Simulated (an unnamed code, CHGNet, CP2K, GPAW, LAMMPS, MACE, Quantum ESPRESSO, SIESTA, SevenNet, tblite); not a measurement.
## GPAW on water on Al(111) at 330 K (96 atoms): settings against a plane-wave reference

How do the settings of GPAW change the result for water on Al(111) at 330 K (96 atoms)? A plane-wave run serves as the yardstick.

Calculated with GPAW 26.7.0; the method is named at each step.

## Step 1: The starting structure

The cell holds 96 atoms: 36 Al, 20 O and 40 H. Cell: a = 8.591 Å, b = 9.920 Å, c = 23.017 Å, α = 90.0°, β = 90.0°, γ = 90.0°. It derives from Al (Al(111), 3 layers of 3 x 4 atoms, a = 4.05 A). 20 H2O placed at random, at 0.997 g/cm³, on a fixed slab of Al(111), 3 layers of 3 x 4 atoms, a = 4.05 Å, under 10 Å of vacuum; overlaps pushed apart, then 10 ps at 400 K with 12-6 metals of Heinz, Vaia, Farmer and Naik (J. Phys. Chem. C 112, 17281 (2008)); SPC/E water (Berendsen, Grigera and Straatsma, J. Phys. Chem. 91, 6269 (1987)). Snapshot after 20 ps at 330 K and fixed volume. Regions: solid, 36 atoms (36 Al); liquid, 60 atoms (20 O and 40 H). Vacuum lies along c.

The yardstick, on the same geometry:

* method: Kohn-Sham DFT, PBE, PAW, plane waves (unnamed code); cutoff 420 eV, Γ point, fermi-dirac smearing of 0.05 eV; PAW set soft_2
* r.m.s. force component: 0.4285 eV/Å
* longest force: 1.484 eV/Å
* gap (highest filled to lowest empty level): 0.3318 eV
* SCF cycles: 11
* time: 32 s on 4 threads of Arm Neoverse N1, shared host
* CPU time: 2 min

## Step 2: PBE, LCAO dzp, h 0.18 Å

Method: Kohn-Sham DFT, PBE, PAW, atomic orbitals (dzp).

Contents of run.py:

```python
import numpy as np
from ase.io import read
from gpaw import GPAW, FermiDirac

atoms = read("structure.xyz")
atoms.calc = GPAW(
    mode="lcao",
    basis="dzp",
    h=0.18,
    xc="PBE",
    kpts={"size": (1, 1, 1), "gamma": True},
    occupations=FermiDirac(0.05),
    maxiter=200,
    symmetry={"point_group": False},
    txt="gpaw.txt",
)
energy = atoms.get_potential_energy(force_consistent=True)
forces = atoms.get_forces()
print(f"energy {energy:.6f} eV")
print("forces (eV/A)")
for i, (a, f) in enumerate(zip(atoms, forces)):
    print(f"{i:4d} {a.symbol:2s} {f[0]:10.5f} {f[1]:10.5f} {f[2]:10.5f}")
print(f"Fermi level {atoms.calc.get_fermi_level():.4f} eV")
for k in range(len(atoms.calc.get_ibz_k_points())):
    for s in range(atoms.calc.get_number_of_spins()):
        e = atoms.calc.get_eigenvalues(kpt=k, spin=s)
        n = np.searchsorted(e, atoms.calc.get_fermi_level())
        print(f"k {k} spin {s} levels about the Fermi level:", np.round(e[max(n - 6, 0):n], 4).tolist(), "|", np.round(e[n:n + 6], 4).tolist())
```

Contents of structure.xyz:

```xyz
96
Lattice="8.59135 0.00000 0.00000 0.00000 9.92043 0.00000 0.00000 0.00000 23.01741" Properties=species:S:1:pos:R:3 pbc="T T T"
Al 1.43192 0.82667 0.00000
Al 4.29568 0.82667 0.00000
Al 7.15952 0.82667 0.00000
Al 0.00000 3.30678 0.00000
Al 2.86384 3.30678 0.00000
Al 5.72760 3.30678 0.00000
Al 1.43192 5.78688 0.00000
Al 4.29568 5.78688 0.00000
Al 7.15952 5.78688 0.00000
Al 0.00000 8.26699 0.00000
Al 2.86384 8.26699 0.00000
Al 5.72760 8.26699 0.00000
Al 0.00000 1.65344 2.33834
Al 2.86384 1.65344 2.33834
Al 5.72760 1.65344 2.33834
Al 1.43192 4.13345 2.33834
Al 4.29568 4.13345 2.33834
Al 7.15952 4.13345 2.33834
Al 0.00000 6.61355 2.33834
Al 2.86384 6.61355 2.33834
Al 5.72760 6.61355 2.33834
Al 1.43192 9.09366 2.33834
Al 4.29568 9.09366 2.33834
Al 7.15952 9.09366 2.33834
Al 0.00000 0.00000 4.67645
Al 2.86384 0.00000 4.67645
Al 5.72760 0.00000 4.67645
Al 1.43192 2.48011 4.67645
Al 4.29568 2.48011 4.67645
Al 7.15952 2.48011 4.67645
Al 0.00000 4.96021 4.67645
Al 2.86384 4.96021 4.67645
Al 5.72760 4.96021 4.67645
Al 1.43192 7.44032 4.67645
Al 4.29568 7.44032 4.67645
Al 7.15952 7.44032 4.67645
O 6.28973 3.51560 12.14445
H 5.71729 3.75905 11.36162
H 5.79435 3.70677 12.99195
O 2.57655 2.08210 11.56648
H 3.37631 2.53209 11.16920
H 1.99723 2.76463 12.01233
O 0.18918 7.08418 10.89782
H 0.18574 6.23390 11.42400
H 0.61514 6.92347 10.00751
O 3.40260 6.18578 9.92235
H 3.50287 6.57953 9.00855
H 3.97204 6.69381 10.56844
O 3.57684 9.90317 9.87815
H 2.97845 0.62439 10.35806
H 4.48958 0.00962 10.28579
O 0.72743 7.76889 7.81349
H 0.21977 7.18408 7.18074
H 0.15696 8.54576 8.08003
O 5.98456 0.88966 7.37271
H 5.87829 9.83819 7.58286
[... 36 atom lines left out ...]
H 6.07975 8.16402 9.06748
O 0.33068 9.81508 11.31283
H 0.34872 8.81708 11.25114
H 1.26413 0.23928 11.41226
```

Command:

```sh
> OMP_NUM_THREADS=1 python run.py > output.txt
```

The log of the run:

```text
energy -402.089857 eV
forces (eV/A)
   0 Al    0.09139   -0.06680    0.44689
   1 Al   -0.06659   -0.01027    0.40383
   2 Al   -0.03519   -0.12562    0.38387
   3 Al   -0.02158   -0.03272    0.44628
   4 Al   -0.01567   -0.02777    0.40787
   5 Al    0.02537    0.01330    0.38542
   6 Al    0.02963   -0.00349    0.36250
   7 Al   -0.00988   -0.04492    0.37821
   8 Al   -0.02234    0.01517    0.33395
   9 Al   -0.00171    0.01542    0.38907
  10 Al   -0.06442   -0.05337    0.38039
  11 Al    0.06708   -0.03085    0.36274
  12 Al    0.00136   -0.00892    0.02277
  13 Al    0.04116   -0.00024   -0.04336
  14 Al   -0.03613    0.00105   -0.00358
  15 Al    0.04314    0.00419   -0.01754
  16 Al    0.01031   -0.02010    0.02502
  17 Al   -0.03389   -0.05824   -0.06058
  18 Al    0.06347    0.05820    0.01861
  19 Al   -0.05774   -0.02021   -0.03271
  20 Al   -0.00406    0.01441   -0.00137
  21 Al   -0.05072    0.01925   -0.01801
  22 Al   -0.00320    0.04991   -0.03293
  23 Al    0.01831   -0.00265   -0.04175
[...]
88 H    -0.06435    0.23355   -0.36779
  89 H    -0.35058   -0.42935   -0.02220
  90 O     0.81862    0.21848   -0.33917
  91 H    -0.24113   -0.31934    0.26241
  92 H    -0.35992   -0.02251    0.62872
  93 O     0.25400    0.45973   -0.26055
  94 H     0.37039   -0.06145   -0.01571
  95 H    -0.49153   -0.19174    0.16305
Fermi level 1.0704 eV
k 0 spin 0 levels about the Fermi level: [0.3014, 0.3236, 0.3298, 0.365, 0.6593, 0.9145] | [1.2404, 1.3135, 1.3923, 1.4191, 1.5114, 1.5932]
```

gpaw.txt:

```text
Input parameters:
  mode=LCAO(),
  basis={'default': 'dzp'},
  h=0.18,
  kpts=MonkhorstPack(size=(1, 1, 1), gamma=True),
  maxiter=200,
  occupations=Occupations(name='fermi-dirac', width=0.05, fixmagmom=False),
  symmetry=Symmetry(point_group=False),
  xc=XC(name='PBE')
Unit cell  # Å
| periodic |        x |        y |         z |   lengths |    angles |
|----------|----------|----------|-----------|-----------|-----------|
|      yes | 8.591350 | 0.000000 |  0.000000 |  8.591350 | 90.000000 |
|      yes | 0.000000 | 9.920430 |  0.000000 |  9.920430 | 90.000000 |
|      yes | 0.000000 | 0.000000 | 23.017410 | 23.017410 | 90.000000 |
Number of symmetries: 1
Symmetry operations  # r_c * U_cc + t_c -> r_c
|   | kind |            matrix            |
|---|------|------------------------------|
| 0 |  E   |  1, 0, 0,  0, 1, 0,  0, 0, 1 |
BZ-sampling:
  Number of BZ points: 1
  Number of IBZ points: 1
  Monkhorst-Pack size: [1, 1, 1]
  Monkhorst-Pack shift: [0, 0, 0]
[... lines left out ...]
  Fermi-Dirac:
[... lines left out ...]
xc functional:
  name: PBE with 2 nearest neighbor stencil
interpolation: tri-quintic # 5. degree polynomial
convergence criteria:
- Maximum [total energy] change in last 3 cyles: 0.0005 eV / valence electron
- Maximum integral of absolute [dens]ity change: 0.0001 electrons / valence electron
- Maximum integral of absolute [eigenst]ate change: 4e-08 eV^2 / valence electron
maximum number of iterations: 200
SCF iterations
|iter     |      energy | eigst |  dens |
|---------|-------------|-------|-------|
|iter:   1| -418.157593 |      c|       |
|iter:   2| -413.773579 |      c| -0.83 |
|iter:   3| -530.726437 |      c| -0.88 |
|iter:   4| -474.684773 |      c| -0.62 |
[...]
|iter:   9| -402.100837 |      c| -1.64 |
|iter:  10| -402.074080 |      c| -2.28 |
|iter:  11| -402.074099c|      c| -2.67 |
|iter:  12| -402.072032c|      c| -2.81 |
|iter:  13| -402.071104c|      c| -3.01 |
|iter:  14| -402.070571c|      c| -3.20 |
|iter:  15| -402.070450c|      c| -3.40 |
|iter:  16| -402.070459c|      c| -3.98 |
|iter:  17| -402.070495c|      c| -4.24c|
Converged in 17 steps
Energy contributions relative to reference atoms: (reference = -279039.890048)
Energy contributions:
  Kinetic:         340.989074
  Coulomb:        -314.943509
  Zero:              3.701988
  External:          0.000000
  Xc:             -431.798686
  Entropy:          -0.038723
  Spinorbit:         0.000000
  ----------------------------
  Free energy:    -402.089857
  Extrapolated:   -402.070495
dipole moment: (-114.730725, -14.291499, -473.853748)  # |e|*Ang
Fermi level: 1.070
Eigenvalues  # (at kpt = [0.000, 0.000, 0.000])
| band index |      eig [eV] | occ [0-2] |
|------------|---------------|-----------|
|          0 |       -21.968 |     2.000 |
|        ... |               |           |
|        126 |         0.024 |     2.000 |
|        127 |         0.068 |     2.000 |
[...]
|        141 |         1.627 |     0.000 |
|        ... |               |           |
|        164 |         4.202 |     0.000 |
Gap: 0.326 eV
Transition (v -> c):
  (s=0, k=0, n=133, [0.00, 0.00, 0.00]) -> (s=0, k=0, n=134, [0.00, 0.00, 0.00])
No difference between direct/indirect transitions
```

Hardware: 1 thread of Arm Neoverse N1, shared host.

Banners, paths, timers and routine set-up lines are dropped from the logs unmarked, and long logs keep their key lines alone; longer cuts are marked.

Compared with the plane-wave run:

```yaml
r_m_s_force_component: 0.3574 eV/Å
r_m_s_difference_of_force_components: 328.3 meV/Å
longest_difference_of_force_vectors: 876 meV/Å
force_difference_over_r_m_s_force: 76.61 %
slope_of_forces_against_the_reference_s: 0.5543
correlation_of_force_components: 0.6646
spacing_of_highest_filled_and_lowest_empty_level: 0.3259 eV
gap_difference: -0.0059 eV
```

This run lies far from the reference in forces at the same functional.

Length of the force difference by element (eV/Å):

| element | atoms | mean | most |
| --- | --- | --- | --- |
| Al | 36 | 0.069 | 0.15 |
| H | 40 | 0.66 | 0.74 |
| O | 20 | 0.82 | 0.88 |

Levels nearest the highest filled one (eV from it): -0.61, -0.59, -0.58, -0.55, -0.26, 0.00, 0.33, 0.40, 0.48, 0.50, 0.60, 0.68.

A closer look about Al6, picked at random: 10 atoms, nearest first, numbered in the order of the input, with positions taken from that point.

| atom | x | y | z | distance (Å) | bonds | Fx | Fy | Fz (eV/Å) |
| --- | --- | --- | --- | --- | --- | --- | --- | --- |
| Al6 | 0.00 | 0.00 | 0.00 | 0.00 | 0 | 0.03 | 0.01 | 0.39 |
| Al5 | -2.86 | 0.00 | 0.00 | 2.86 | 0 | -0.02 | -0.03 | 0.41 |
| Al4 | 2.86 | 0.00 | 0.00 | 2.86 | 0 | -0.02 | -0.03 | 0.45 |
| Al2 | -1.43 | -2.48 | 0.00 | 2.86 | 0 | -0.07 | -0.01 | 0.40 |
| Al3 | 1.43 | -2.48 | 0.00 | 2.86 | 0 | -0.04 | -0.13 | 0.38 |
| Al8 | -1.43 | 2.48 | 0.00 | 2.86 | 0 | -0.01 | -0.04 | 0.38 |
| Al9 | 1.43 | 2.48 | 0.00 | 2.86 | 0 | -0.02 | 0.02 | 0.33 |
| Al15 | 0.00 | -1.65 | 2.34 | 2.86 | 0 | -0.04 | 0.00 | 0.00 |
| Al18 | 1.43 | 0.83 | 2.34 | 2.86 | 0 | -0.03 | -0.06 | -0.06 |
| Al17 | -1.43 | 0.83 | 2.34 | 2.86 | 0 | 0.01 | -0.02 | 0.03 |

Atoms are counted from 1 here, from 0 in the log.

Forces lie 77 % from the reference's.

## Step 3: PBE, grid h 0.2 Å

Method: Kohn-Sham DFT, PBE, PAW, finite differences on a real-space grid.

run.py, as its differences from that of step 2:

```diff
@@ -3,2 +3,3 @@
 from gpaw import GPAW, FermiDirac
+from ase.parallel import parprint as print
 
@@ -6,5 +7,4 @@
 atoms.calc = GPAW(
-    mode="lcao",
-    basis="dzp",
-    h=0.18,
+    mode="fd",
+    h=0.2,
     xc="PBE",
@@ -14,2 +14,3 @@
     symmetry={"point_group": False},
+    nbands=164,
     txt="gpaw.txt",
```

structure.xyz is that of step 2.

Command:

```sh
> OMP_NUM_THREADS=1 mpirun -np 4 gpaw python run.py > output.txt
```

The log of the run:

```text
energy -425.304082 eV
forces (eV/A)
   0 Al    0.09217   -0.06203    0.51552
   1 Al   -0.06515   -0.00693    0.47380
   2 Al   -0.03641   -0.11751    0.45352
   3 Al   -0.02010   -0.02928    0.51832
   4 Al   -0.01574   -0.02526    0.47986
   5 Al    0.02464    0.01445    0.45820
   6 Al    0.02954   -0.00038    0.43412
   7 Al   -0.00950   -0.04059    0.44955
   8 Al   -0.02412    0.01701    0.40473
   9 Al   -0.00093    0.01581    0.46214
  10 Al   -0.06491   -0.04874    0.45242
  11 Al    0.06730   -0.02770    0.43432
  12 Al    0.00141   -0.01307    0.02367
  13 Al    0.03229   -0.00375   -0.04500
  14 Al   -0.03190    0.00183   -0.00237
  15 Al    0.04862    0.00079   -0.01747
  16 Al    0.00969   -0.02482    0.02832
  17 Al   -0.03946   -0.05976   -0.05874
  18 Al    0.06129    0.05438    0.01941
  19 Al   -0.06399   -0.01939   -0.03193
  20 Al    0.00480    0.01285   -0.00265
  21 Al   -0.04204    0.01246   -0.01473
  22 Al   -0.00697    0.04051   -0.03288
  23 Al    0.01407   -0.00896   -0.04546
[...]
88 H     0.57096    0.47128   -0.49406
  89 H    -0.32147   -0.57647    0.58932
  90 O     0.37740    0.16617    0.26105
  91 H     0.32252   -0.20262    0.30975
  92 H    -0.49422   -0.00857   -0.07775
  93 O     0.96091   -0.03363   -0.18779
  94 H     0.33321    0.56881    0.08182
  95 H    -1.08373   -0.39504    0.10766
Fermi level 0.9602 eV
k 0 spin 0 levels about the Fermi level: [0.1987, 0.2226, 0.2292, 0.2597, 0.5571, 0.8023] | [1.1325, 1.2049, 1.2827, 1.3116, 1.3586, 1.4811]
```

gpaw.txt:

```text
Input parameters:
  mode=FD(),
  h=0.2,
  kpts=MonkhorstPack(size=(1, 1, 1), gamma=True),
  maxiter=200,
  nbands=164,
  occupations=Occupations(name='fermi-dirac', width=0.05, fixmagmom=False),
  symmetry=Symmetry(point_group=False),
  xc=XC(name='PBE')
Diagonalizing LCAO Hamiltonian
Converting LCAO to fd mode
       .--------------------.
      /|                    |
[... lines left out ...]
  Converge bands: occupied
[... lines left out ...]
  Fermi-Dirac:
[... lines left out ...]
convergence criteria:
- Maximum [total energy] change in last 3 cyles: 0.0005 eV / valence electron
[... lines left out ...]
Converged in 23 steps
[... lines left out ...]
  Free energy:    -425.304082
  Extrapolated:   -425.285189
dipole moment: (-114.689577, -14.664149, -473.164890)  # |e|*Ang
Fermi level: 0.960
Eigenvalues  # (at kpt = [0.000, 0.000, 0.000])
| band index |      eig [eV] | occ [0-2] |
|------------|---------------|-----------|
|          0 |       -21.960 |     2.000 |
|        ... |               |           |
|        126 |        -0.071 |     2.000 |
|        127 |        -0.025 |     2.000 |
[...]
|        141 |         1.514 |     0.000 |
|        ... |               |           |
|        163 |         4.269 |     0.000 |
Gap: 0.330 eV
Transition (v -> c):
  (s=0, k=0, n=133, [0.00, 0.00, 0.00]) -> (s=0, k=0, n=134, [0.00, 0.00, 0.00])
No difference between direct/indirect transitions
```

Numbers from this run, and their distance from the reference:

```
r.m.s. force component                           : 0.4196 eV/Å
r.m.s. difference of force components            : 23.88 meV/Å
longest difference of force vectors              : 101.6 meV/Å
force difference over r.m.s. force               : 5.572 %
slope of forces against the reference's          : 0.9777
correlation of force components                  : 0.9986
gap (highest filled to lowest empty level) : 0.3302 eV
gap difference                                   : -0.0016 eV
```

Against the first run (77 %), the force difference from the reference is 5.6 %.

## Step 4: PBE, LCAO dzp, h 0.18 Å, other mixer settings

Method: Kohn-Sham DFT, PBE, PAW, atomic orbitals (dzp).

run.py, as its differences from that of step 3:

```diff
@@ -2,3 +2,3 @@
 from ase.io import read
-from gpaw import GPAW, FermiDirac
+from gpaw import GPAW, FermiDirac, Mixer
 from ase.parallel import parprint as print
@@ -7,4 +7,5 @@
 atoms.calc = GPAW(
-    mode="fd",
-    h=0.2,
+    mode="lcao",
+    basis="dzp",
+    h=0.18,
     xc="PBE",
@@ -12,5 +13,5 @@
     occupations=FermiDirac(0.05),
+    mixer=Mixer(0.03, 7, 100),
     maxiter=200,
     symmetry={"point_group": False},
-    nbands=164,
     txt="gpaw.txt",
```

structure.xyz is that of step 3.

Command:

```sh
> OMP_NUM_THREADS=1 mpirun -np 2 gpaw python run.py > output.txt
```

The log of the run:

```text
energy -402.089838 eV
forces (eV/A)
   0 Al    0.09092   -0.06490    0.44306
   1 Al   -0.06677   -0.00861    0.40132
   2 Al   -0.03464   -0.12406    0.38042
   3 Al   -0.02054   -0.03182    0.44223
   4 Al   -0.01579   -0.02738    0.40404
   5 Al    0.02442    0.01336    0.38226
[...]
93 O     0.25697    0.45758   -0.26497
  94 H     0.37128   -0.06220   -0.01682
  95 H    -0.49060   -0.19133    0.16255
Fermi level 1.0704 eV
k 0 spin 0 levels about the Fermi level: [0.3007, 0.3237, 0.3298, 0.3642, 0.6591, 0.9146] | [1.2404, 1.3134, 1.3922, 1.419, 1.5113, 1.5929]
```

gpaw.txt:

```text
Input parameters:
  mode=LCAO(),
  basis={'default': 'dzp'},
  h=0.18,
  kpts=MonkhorstPack(size=(1, 1, 1), gamma=True),
  maxiter=200,
[... lines left out ...]
  occupations=Occupations(name='fermi-dirac', width=0.05, fixmagmom=False),
[... lines left out ...]
  Fermi-Dirac:
[... lines left out ...]
convergence criteria:
- Maximum [total energy] change in last 3 cyles: 0.0005 eV / valence electron
[... lines left out ...]
Converged in 21 steps
[... lines left out ...]
  Free energy:    -402.089838
[... lines left out ...]
Fermi level: 1.070
[... lines left out ...]
|        ... |               |           |
|        126 |         0.024 |     2.000 |
|        127 |         0.068 |     2.000 |
[...]
|        141 |         1.627 |     0.000 |
|        ... |               |           |
|        164 |         4.202 |     0.000 |
Gap: 0.326 eV
Transition (v -> c):
  (s=0, k=0, n=133, [0.00, 0.00, 0.00]) -> (s=0, k=0, n=134, [0.00, 0.00, 0.00])
No difference between direct/indirect transitions
```

Numbers from this run, and their distance from the reference:

* r.m.s. force component: 0.3571 eV/Å
* r.m.s. difference of force components: 328.2 meV/Å
* longest difference of force vectors: 867.8 meV/Å
* force difference over r.m.s. force: 76.59 %
* slope of forces against the reference's: 0.5539
* correlation of force components: 0.6647
* gap (highest filled to lowest empty level): 0.3258 eV
* gap difference: -0.006 eV
* energy less the same-level run's: 0.0002 meV/atom
* r.m.s. force difference from the same-level run: 2.082 meV/Å

This run lies far from the reference in forces at the same functional.

Against the first run (77 %), the force difference from the reference is 77 %: another solver or mixer reaches the same state.

(Continued in part 2 of 2.)

[Also dropped from logs without a mark: logging warnings of Python, and SIESTA's first energy breakdown and zero terms.]

[Logs are printed without paths, hosts, clocks, repeated set-up lines and the standing remarks that a program may print on its own settings, such as how far it seeks lower states.]

[Hosts, paths, dates, database ids (printed as entryN), source tags and the programs' standing remarks are cut or masked in the printed files.]

[This study's Quantum ESPRESSO runs used version 7.5.]
